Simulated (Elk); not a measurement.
## Which kernel shows the exciton? All-electron spectra of CuI (Marshite)

Aim: the absorption spectrum of CuI (Marshite) from independent particles, RPA, two TDDFT kernels and the Bethe-Salpeter equation.

Method: PBE with a scissors shift, linear response and BSE, all-electron APW+lo, in Elk 11.2.3 (patched build).

The database entry behind the starting cell differs from later determinations by our own check (about 0.15 % long (mineral sample)), so it need not match the best structure at ambient conditions.

### Step 1. Set-up

It takes space group F-43m (No. 216, cubic). The conventional cell has a = 6.063 Å, b = 6.063 Å, c = 6.063 Å, α = 90.00°, β = 90.00°, γ = 90.00°. Cu has 4 I at 2.63 Å nearest. Nearest to I lie 4 Cu at 2.63 Å. Farther neighbours and most contacts between anions are not listed.

Structure file:

```cif
data_structure
_symmetry_space_group_name_H-M 'F-43m'
_symmetry_Int_Tables_number 216
_cell_length_a 6.0630
_cell_length_b 6.0630
_cell_length_c 6.0630
_cell_angle_alpha 90.000
_cell_angle_beta 90.000
_cell_angle_gamma 90.000
_cell_volume 222.88
loop_
_atom_site_label
_atom_site_type_symbol
_atom_site_symmetry_multiplicity
_atom_site_Wyckoff_symbol
_atom_site_fract_x
_atom_site_fract_y
_atom_site_fract_z
_atom_site_occupancy
Cu1 Cu 4 d 0.25000 0.25000 0.75000 1
I1 I 4 a 0.00000 0.00000 0.00000 1
```

The cell and positions come from the Crystallography Open Database and are kept as given unless a step says otherwise. Spin-orbit coupling is left out unless a step names it.

### Step 2. Ground state

elk.in reads:

```
tasks
  0

xctype
  20

rgkmax
  8.5

gmaxvr
  18.0

lmaxapw
  10

lmaxo
  8

nxlo
  2

lorbcnd
  .true.

autolinengy
  .true.

tshift
  .false.

ngridk
  6 6 6

swidth
  0.0005

maxscl
  80

sppath
  './'

avec
  0.0000000000 5.7287047468 5.7287047468
  5.7287047468 -0.0000000000 5.7287047468
  5.7287047468 5.7287047468 0.0000000000

atoms
  2
  'Cu.in'
  1
  0.2500000000 0.2500000000 0.2500000000
  'I.in'
  1
  0.0000000000 0.0000000000 0.0000000000
```

Run with:

```
> OMP_NUM_THREADS=8 elk > log
```

Numbers of over 12 decimals in the logs are rounded to 6 here.

Output:

```text
┌─────────────────────────┐
│ Elk code version 11.2.3 │
└─────────────────────────┘

All units are atomic (Hartree, Bohr, etc.)

┌─────────────────────────────────────────────────┐
│ Ground-state run starting from atomic densities │
└─────────────────────────────────────────────────┘

Lattice vectors :
   0.000000000       5.728704747       5.728704747
   5.728704747      -0.000000000       5.728704747
   5.728704747       5.728704747       0.000000000

Reciprocal lattice vectors :
 -0.5483949326      0.5483949326      0.5483949326
  0.5483949326     -0.5483949326      0.5483949326
  0.5483949326      0.5483949326     -0.5483949326

Unit cell volume      :    376.0099302
Brillouin zone volume :   0.6596905920

Muffin-tin inner radius fraction :   0.1000000000E-01

Nuclei treated as point charges

Species : 1 (Cu)
 parameters loaded from : Cu.in
 name : copper
 nuclear charge    :   -29.00000000
 electronic charge :    29.00000000
 atomic mass :    115837.2717
 muffin-tin radius :    2.357377844
 number of radial points in muffin-tin :    993
 inner part over the whole radius :   0.9945403670E-02
 number on inner part of muffin-tin    :    701
 approximate nuclear radius :   0.7406004541E-04
 number of mesh points to nuclear radius :    336
 atomic positions (lattice), magnetic fields (Cartesian) :
  1 :   0.25000000  0.25000000  0.25000000    0.00000000  0.00000000  0.00000000

Species : 2 (I)
 parameters loaded from : I.in
 name : iodine
 nuclear charge    :   -53.00000000
 electronic charge :    53.00000000
 atomic mass :    231332.6972
 muffin-tin radius :    2.553825998
 number of radial points in muffin-tin :   1193
 inner part over the whole radius :   0.9882347993E-02
 number on inner part of muffin-tin    :    850
 approximate nuclear radius :   0.9002358621E-04
 number of mesh points to nuclear radius :    431
 atomic positions (lattice), magnetic fields (Cartesian) :
  1 :   0.00000000  0.00000000  0.00000000    0.00000000  0.00000000  0.00000000

Total number of atoms per unit cell :    2
Total muffin-tin volume :    124.6442144
 ratio of muffin-tin to unit cell volume :   0.3314918154

Spin treatment :
 spin-unpolarised

Number of Bravais lattice symmetries :   48
Number of crystal symmetries         :   24
Crystal has no inversion symmetry
Complex Hermitian eigensolver will be used

k-point grid :      6     6     6
k-point offset :    0.000000000       0.000000000       0.000000000
k-point set is reduced with full crystal symmetry group
Total number of k-points :       22

Muffin-tin radius times maximum |G+k| :    8.500000000
 using average radius
Maximum |G+k| for APW functions       :    3.461473103
Maximum (1/2)|G+k|²                   :    5.990898021
Maximum |G| for potential and density :    18.00000000
Constant for pseudocharge density :   11
 order of it for each species :   18  18
[...]
core electron kinetic       :      8854.9359900344
 Coulomb                     :     -17750.291937266
 Coulomb potential           :     -14196.842952363
 nuclear-nuclear             :     -837.88127469393
 electron-nuclear            :     -19643.598857959
 Hartree                     :      2731.1881953868
 Madelung                    :     -10651.870461084
 xc potential                :     -324.68355091188
 exchange                    :     -244.69198877799
 correlation                 :     -4.252701
 electron entropic           :    -0.33979529607072E-10
 total energy                :     -8774.4882579346

Difference between fixed linearisation and Fermi energies (dlefe) :  -0.1064810824

Density of states at Fermi energy :   0.8040051107E-05
 (states/Hartree/unit cell)

Estimated indirect band gap :   0.1587472600E-01
 from k-point 1 to k-point 1
Estimated direct band gap   :   0.1587472600E-01
 at k-point 1

Charges :
 core                        :    48.00000000
 valence                     :    34.00000000
 interstitial                :    3.287746526
 muffin-tins (core leakage)
  species : 1 (Cu)
   atom 1                    :    27.88109896     (  0.2169607462E-03)
  species : 2 (I)
   atom 1                    :    50.83115451     (  0.2671023156E-03)
 total in muffin-tins        :    78.71225347
 total calculated charge     :    81.99953046
 total charge                :    82.00000000
 error                       :   0.4695432443E-03

[... loops left out ...]

┌──────────────────┐
│ Loop number : 16 │
└──────────────────┘

Energies :
 Fermi                       :     0.164668
 sum of occupied eigenvalues :     -5288.5770833170
 electron kinetic            :      9228.8390530741
 core electron kinetic       :      8854.3286847567
 Coulomb                     :     -17753.605633338
 Coulomb potential           :     -14192.305766547
 nuclear-nuclear             :     -837.88127469393
 electron-nuclear            :     -19654.417372811
 Hartree                     :      2738.6930141671
 Madelung                    :     -10657.452750064
 xc potential                :     -325.11036984417
 exchange                    :     -245.08718673218
 correlation                 :     -4.256266
 electron entropic           :    -0.10219063396955E-11
 total energy                :     -8774.1100332072

Difference between fixed linearisation and Fermi energies (dlefe) :  -0.1025097191

Density of states at Fermi energy :   0.1999562343E-06
 (states/Hartree/unit cell)

Estimated indirect band gap :   0.4085981182E-01
 from k-point 1 to k-point 1
Estimated direct band gap   :   0.4085981182E-01
 at k-point 1

Charges :
 core                        :    48.00000000
 valence                     :    34.00000000
 interstitial                :    3.081260440
 muffin-tins (core leakage)
  species : 1 (Cu)
   atom 1                    :    28.07326401     (  0.2063356425E-03)
  species : 2 (I)
   atom 1                    :    50.84547555     (  0.2629684701E-03)
 total in muffin-tins        :    78.91873956
 total calculated charge     :    81.99957195
 total charge                :    82.00000000
 error                       :   0.4280499543E-03

┌──────────────────────────────┐
│ Self-consistent loop stopped │
└──────────────────────────────┘

Warning : core states of species 1 leak from the muffin-tin :   0.2063356425E-03

Warning : core states of species 2 leak from the muffin-tin :   0.2629684701E-03

Wrote STATE.OUT
```

It took 15 s on 8 threads of Arm Neoverse V1, shared host; peak memory 0.29 GiB; 75 s of CPU time.

Gap 1.11 eV, least direct gap 1.11 eV on this mesh.

### Step 3. TB09 potential

The TB09 potential is fitted to give wider gaps than a GGA at the cost of a density functional; the difference of the two least direct gaps sets the scissors shift.

Changes to elk.in since step 2:

```diff
@@ -4,3 +4,3 @@
 xctype
-  20
+  100 208 12
 
@@ -18,9 +18,3 @@
 
-nxlo
-  2
-
 lorbcnd
-  .true.
-
-autolinengy
   .true.
@@ -37,3 +31,12 @@
 maxscl
-  80
+  35
+
+mixtype
+  3
+
+epspot
+  1.e-5
+
+epsengy
+  1.0
```

Run with:

```
> OMP_NUM_THREADS=8 elk > log
```

Output:

```text
┌─────────────────────────┐
│ Elk code version 11.2.3 │
└─────────────────────────┘

All units are atomic (Hartree, Bohr, etc.)

┌─────────────────────────────────────────────────┐
│ Ground-state run starting from atomic densities │
└─────────────────────────────────────────────────┘

Lattice vectors :
   0.000000000       5.728704747       5.728704747
   5.728704747      -0.000000000       5.728704747
   5.728704747       5.728704747       0.000000000

Reciprocal lattice vectors :
 -0.5483949326      0.5483949326      0.5483949326
[...]
species : 2 (I)
   atom 1                    :    51.00818713     (  0.2536787074E-03)
 total in muffin-tins        :    79.01485169
 total calculated charge     :    81.99962113
 total charge                :    82.00000000
 error                       :   0.3788733558E-03

Tran-Blaha '09 constant c :    1.264410264

┌──────────────────────────────┐
│ Self-consistent loop stopped │
└──────────────────────────────┘

Warning : core states of species 1 leak from the muffin-tin :   0.1785988191E-03

Warning : core states of species 2 leak from the muffin-tin :   0.2536787074E-03

Wrote STATE.OUT
[key lines of the parts left out:]
total energy                :     -8524.3788294578
```

It took 56 s on 8 threads; peak memory 0.36 GiB.

Gap 2.26 eV, least direct gap 2.26 eV on this mesh. The potential's own target was not met, but the gap had settled. The shift taken is 1.146 eV.

### Step 4. Shifted mesh for spectra

Spectra converge faster on a mesh shifted off the symmetry points, so the states are solved again there.

Changes to elk.in since step 3:

```diff
@@ -4,3 +4,3 @@
 xctype
-  100 208 12
+  20
 
@@ -18,3 +18,9 @@
 
+nxlo
+  2
+
 lorbcnd
+  .true.
+
+autolinengy
   .true.
@@ -25,3 +31,3 @@
 ngridk
-  6 6 6
+  4 4 4
 
@@ -31,12 +37,9 @@
 maxscl
-  35
+  80
 
-mixtype
-  3
+vkloff
+  0.05 0.15 0.25
 
-epspot
-  1.e-5
-
-epsengy
-  1.0
+nempty
+  10
```

Run with:

```
> OMP_NUM_THREADS=8 elk > log
```

Output:

```text
┌─────────────────────────┐
│ Elk code version 11.2.3 │
└─────────────────────────┘

All units are atomic (Hartree, Bohr, etc.)

┌─────────────────────────────────────────────────┐
│ Ground-state run starting from atomic densities │
└─────────────────────────────────────────────────┘

Lattice vectors :
   0.000000000       5.728704747       5.728704747
   5.728704747      -0.000000000       5.728704747
   5.728704747       5.728704747       0.000000000

Reciprocal lattice vectors :
 -0.5483949326      0.5483949326      0.5483949326
[...]
species : 1 (Cu)
   atom 1                    :    28.07269289     (  0.2063644640E-03)
  species : 2 (I)
   atom 1                    :    50.84830989     (  0.2630443038E-03)
 total in muffin-tins        :    78.92100278
 total calculated charge     :    81.99957367
 total charge                :    82.00000000
 error                       :   0.4263281884E-03

┌──────────────────────────────┐
│ Self-consistent loop stopped │
└──────────────────────────────┘

Warning : core states of species 1 leak from the muffin-tin :   0.2063644640E-03

Warning : core states of species 2 leak from the muffin-tin :   0.2630443038E-03

Wrote STATE.OUT
[key lines of the parts left out:]
total energy                :     -8774.1094164826
```

The job ended after 30 s (8 threads; peak memory 0.3 GiB).

Gap 1.36 eV, least direct gap 1.36 eV on this mesh.

### Step 5. Independent particles

The simplest spectrum: a sum over transitions, no local fields.

Changes to elk.in since step 4:

```diff
@@ -1,3 +1,4 @@
 tasks
-  0
+  120
+  121
 
@@ -33,8 +34,2 @@
 
-swidth
-  0.0005
-
-maxscl
-  80
-
 vkloff
@@ -44,2 +39,20 @@
   10
+
+swidth
+  0.00551
+
+scissor
+  0.04213
+
+gmaxrf
+  2.5
+
+wplot
+  225 100 0
+  0.0 0.4137
+
+optcomp
+  1 1
+  2 2
+  3 3
```

Run with:

```
> OMP_NUM_THREADS=8 elk > log
```

Output:

```text
┌─────────────────────────────────┐
│ Elk code version 11.2.3 started │
└─────────────────────────────────┘

Info(readinput): the functional depends on the density's gradient
 muffin-tin radial points multiplied by    2.00000
 (not where nrmtscf is given)

┌────────────────────┐
│ Current task : 120 │
└────────────────────┘
Info(checkmt): changed muffin-tin radius of species 1 (Cu) from   2.4000 to   2.3574
Info(checkmt): changed muffin-tin radius of species 2 (I) from   2.6000 to   2.5538

Info(genpmat): 1 of 64 k-points
Info(genpmat): 5 of 64 k-points
[... further progress lines ...]

Info(writepmat):
 momentum matrix elements written to file PMAT.OUT

┌────────────────────┐
│ Current task : 121 │
└────────────────────┘
Info(dielectric): 1 of 64 k-points
Info(dielectric): 2 of 64 k-points
[... further progress lines ...]

Info(dielectric):
 dielectric tensor written to EPSILON_ij.OUT
 optical conductivity written to SIGMA_ij.OUT
 for components
  i = 1, j = 1
  i = 2, j = 2
  i = 3, j = 3

┌──────────────────┐
│ Elk code stopped │
└──────────────────┘
```

Elapsed: 1.8 s, on 8 threads; peak memory 0.17 GiB; 8.9 s of CPU time.

ε(0) = 6.29, tallest peak 13.2 at 5.45 eV.

### Step 6. RPA with local fields

Local fields come in through the Hartree kernel.

Changes to elk.in since step 5:

```diff
@@ -1,4 +1,3 @@
 tasks
-  120
-  121
+  320
 
@@ -47,3 +46,3 @@
 gmaxrf
-  2.5
+  1.5
 
@@ -57,2 +56,5 @@
   3 3
+
+fxctype
+  1
```

Run with:

```
> OMP_NUM_THREADS=8 elk > log
```

Output:

```text
┌─────────────────────────────────┐
│ Elk code version 11.2.3 started │
└─────────────────────────────────┘

Info(readinput): the functional depends on the density's gradient
 muffin-tin radial points multiplied by    2.00000
 (not where nrmtscf is given)

┌────────────────────┐
│ Current task : 320 │
└────────────────────┘
Info(checkmt): changed muffin-tin radius of species 1 (Cu) from   2.4000 to   2.3574
Info(checkmt): changed muffin-tin radius of species 2 (I) from   2.6000 to   2.5538
Info(tddftlr): 1 of 64 k-points
Info(tddftlr): 2 of 64 k-points
[... further progress lines ...]

Info(tddftlr):
 Dielectric tensor written to EPSILON_TDDFT_ij.OUT
 Inverse written to EPSINV_TDDFT_ij.OUT
 Macroscopic part written to EPSM_TDDFT_ij.OUT
 for components
  i = 1, j = 1
  i = 2, j = 2
  i = 3, j = 3

 Faraday angle parameters Δδ and Δβ written to FARADAY.OUT
 MOKE Kerr angle written to KERR_TDDFT.OUT
 Magnetic linear dichroism (MLD) spectrum written to MLD.OUT

 Note that the q-vector is zero and therefore the head of the
 tensor is a 3 × 3 matrix and the wings are 3 × ngrf matrices

┌──────────────────┐
│ Elk code stopped │
└──────────────────┘
```

Wall time 4.1 s (8 threads); peak memory 0.19 GiB; 27 s of CPU time.

ε(0) = 5.81, tallest peak 11.6 at 5.45 eV.

### Step 7. Bootstrap kernel

The bootstrap kernel is long-ranged and tied to the screening, and can bind an exciton.

Changes to elk.in since step 6:

```diff
@@ -58,3 +58,3 @@
 fxctype
-  1
+  210
```

Run with:

```
> OMP_NUM_THREADS=8 elk > log
```

Output:

```text
┌─────────────────────────────────┐
│ Elk code version 11.2.3 started │
└─────────────────────────────────┘

Info(readinput): the functional depends on the density's gradient
 muffin-tin radial points multiplied by    2.00000
 (not where nrmtscf is given)

┌────────────────────┐
│ Current task : 320 │
└────────────────────┘
Info(checkmt): changed muffin-tin radius of species 1 (Cu) from   2.4000 to   2.3574
Info(checkmt): changed muffin-tin radius of species 2 (I) from   2.6000 to   2.5538
Info(tddftlr): 1 of 64 k-points
Info(tddftlr): 6 of 64 k-points
[... further progress lines ...]
Info(tddftlr): done 10 bootstrap iterations
 head of matrix v⁻¹⸍² f_xc v⁻¹⸍² :   0.1363468037
  multiplied by -4π gives α :   -1.713384467

Info(tddftlr):
 Dielectric tensor written to EPSILON_TDDFT_ij.OUT
 Inverse written to EPSINV_TDDFT_ij.OUT
 Macroscopic part written to EPSM_TDDFT_ij.OUT
 for components
  i = 1, j = 1
  i = 2, j = 2
  i = 3, j = 3

 Faraday angle parameters Δδ and Δβ written to FARADAY.OUT
 MOKE Kerr angle written to KERR_TDDFT.OUT
 Magnetic linear dichroism (MLD) spectrum written to MLD.OUT

 Note that the q-vector is zero and therefore the head of the
 tensor is a 3 × 3 matrix and the wings are 3 × ngrf matrices

┌──────────────────┐
│ Elk code stopped │
└──────────────────┘
```

Elapsed: 4.2 s, on 8 threads; peak memory 0.19 GiB; 27 s of CPU time.

ε(0) = 6.52, tallest peak 13.1 at 5.40 eV.

### Step 8. Adiabatic LDA kernel

A local kernel lacks the 1/q² term that binds excitons in a solid.

Changes to elk.in since step 7:

```diff
@@ -58,3 +58,3 @@
 fxctype
-  210
+  3
```

Run with:

```
> OMP_NUM_THREADS=8 elk > log
```

Output:

```text
┌─────────────────────────────────┐
│ Elk code version 11.2.3 started │
└─────────────────────────────────┘

Info(readinput): the functional depends on the density's gradient
 muffin-tin radial points multiplied by    2.00000
 (not where nrmtscf is given)

┌────────────────────┐
│ Current task : 320 │
└────────────────────┘
Info(checkmt): changed muffin-tin radius of species 1 (Cu) from   2.4000 to   2.3574
Info(checkmt): changed muffin-tin radius of species 2 (I) from   2.6000 to   2.5538
Info(tddftlr): 1 of 64 k-points
Info(tddftlr): 4 of 64 k-points
[... further progress lines ...]

Info(tddftlr):
 Dielectric tensor written to EPSILON_TDDFT_ij.OUT
 Inverse written to EPSINV_TDDFT_ij.OUT
 Macroscopic part written to EPSM_TDDFT_ij.OUT
 for components
  i = 1, j = 1
  i = 2, j = 2
  i = 3, j = 3

 Faraday angle parameters Δδ and Δβ written to FARADAY.OUT
 MOKE Kerr angle written to KERR_TDDFT.OUT
 Magnetic linear dichroism (MLD) spectrum written to MLD.OUT

 Note that the q-vector is zero and therefore the head of the
 tensor is a 3 × 3 matrix and the wings are 3 × ngrf matrices

┌──────────────────┐
│ Elk code stopped │
└──────────────────┘
```

Run time: 6.5 s. Hardware: 8 threads; peak memory 0.19 GiB.

ε(0) = 5.94, tallest peak 12.0 at 5.45 eV.

### Step 9. Inverse dielectric matrix

The static inverse dielectric matrix screens the electron-hole attraction in the next steps.

Changes to elk.in since step 8:

```diff
@@ -1,3 +1,3 @@
 tasks
-  320
+  180
 
@@ -46,3 +46,3 @@
 gmaxrf
-  1.5
+  2.5
 
@@ -56,5 +56,2 @@
   3 3
-
-fxctype
-  3
```

Run with:

```
> OMP_NUM_THREADS=8 elk > log
```

Output:

```text
┌─────────────────────────────────┐
│ Elk code version 11.2.3 started │
└─────────────────────────────────┘

Info(readinput): the functional depends on the density's gradient
 muffin-tin radial points multiplied by    2.00000
 (not where nrmtscf is given)

┌────────────────────┐
│ Current task : 180 │
└────────────────────┘
Info(checkmt): changed muffin-tin radius of species 1 (Cu) from   2.4000 to   2.3574
Info(checkmt): changed muffin-tin radius of species 2 (I) from   2.6000 to   2.5538

Info(epsinv): 1 of 10 q-points
Info(epsinv): 2 of 10 q-points
[... further progress lines ...]

Info(writeepsinv):
 inverse RPA dielectric function, ϵ⁻¹(G,G',q,w), written to EPSINV.OUT

┌──────────────────┐
│ Elk code stopped │
└──────────────────┘
```

The job ended after 79 s (8 threads; peak memory 0.2 GiB; 10 min of CPU time).

[end of part 1 of 2]

[Paths, hosts, dates, memory and timing lines, banners, echoed tables and standing remarks are left out of the program output.]

[Logs are printed without paths, hosts, clocks, repeated set-up lines and the standing remarks that a program may print on its own settings, such as how far it seeks lower states.]

[Runs of the session that timed out or met a known fault of the program may be left out.]

[Hosts, paths, dates, database ids (printed as entryN), source tags and the programs' standing remarks are cut or masked in the printed files.]
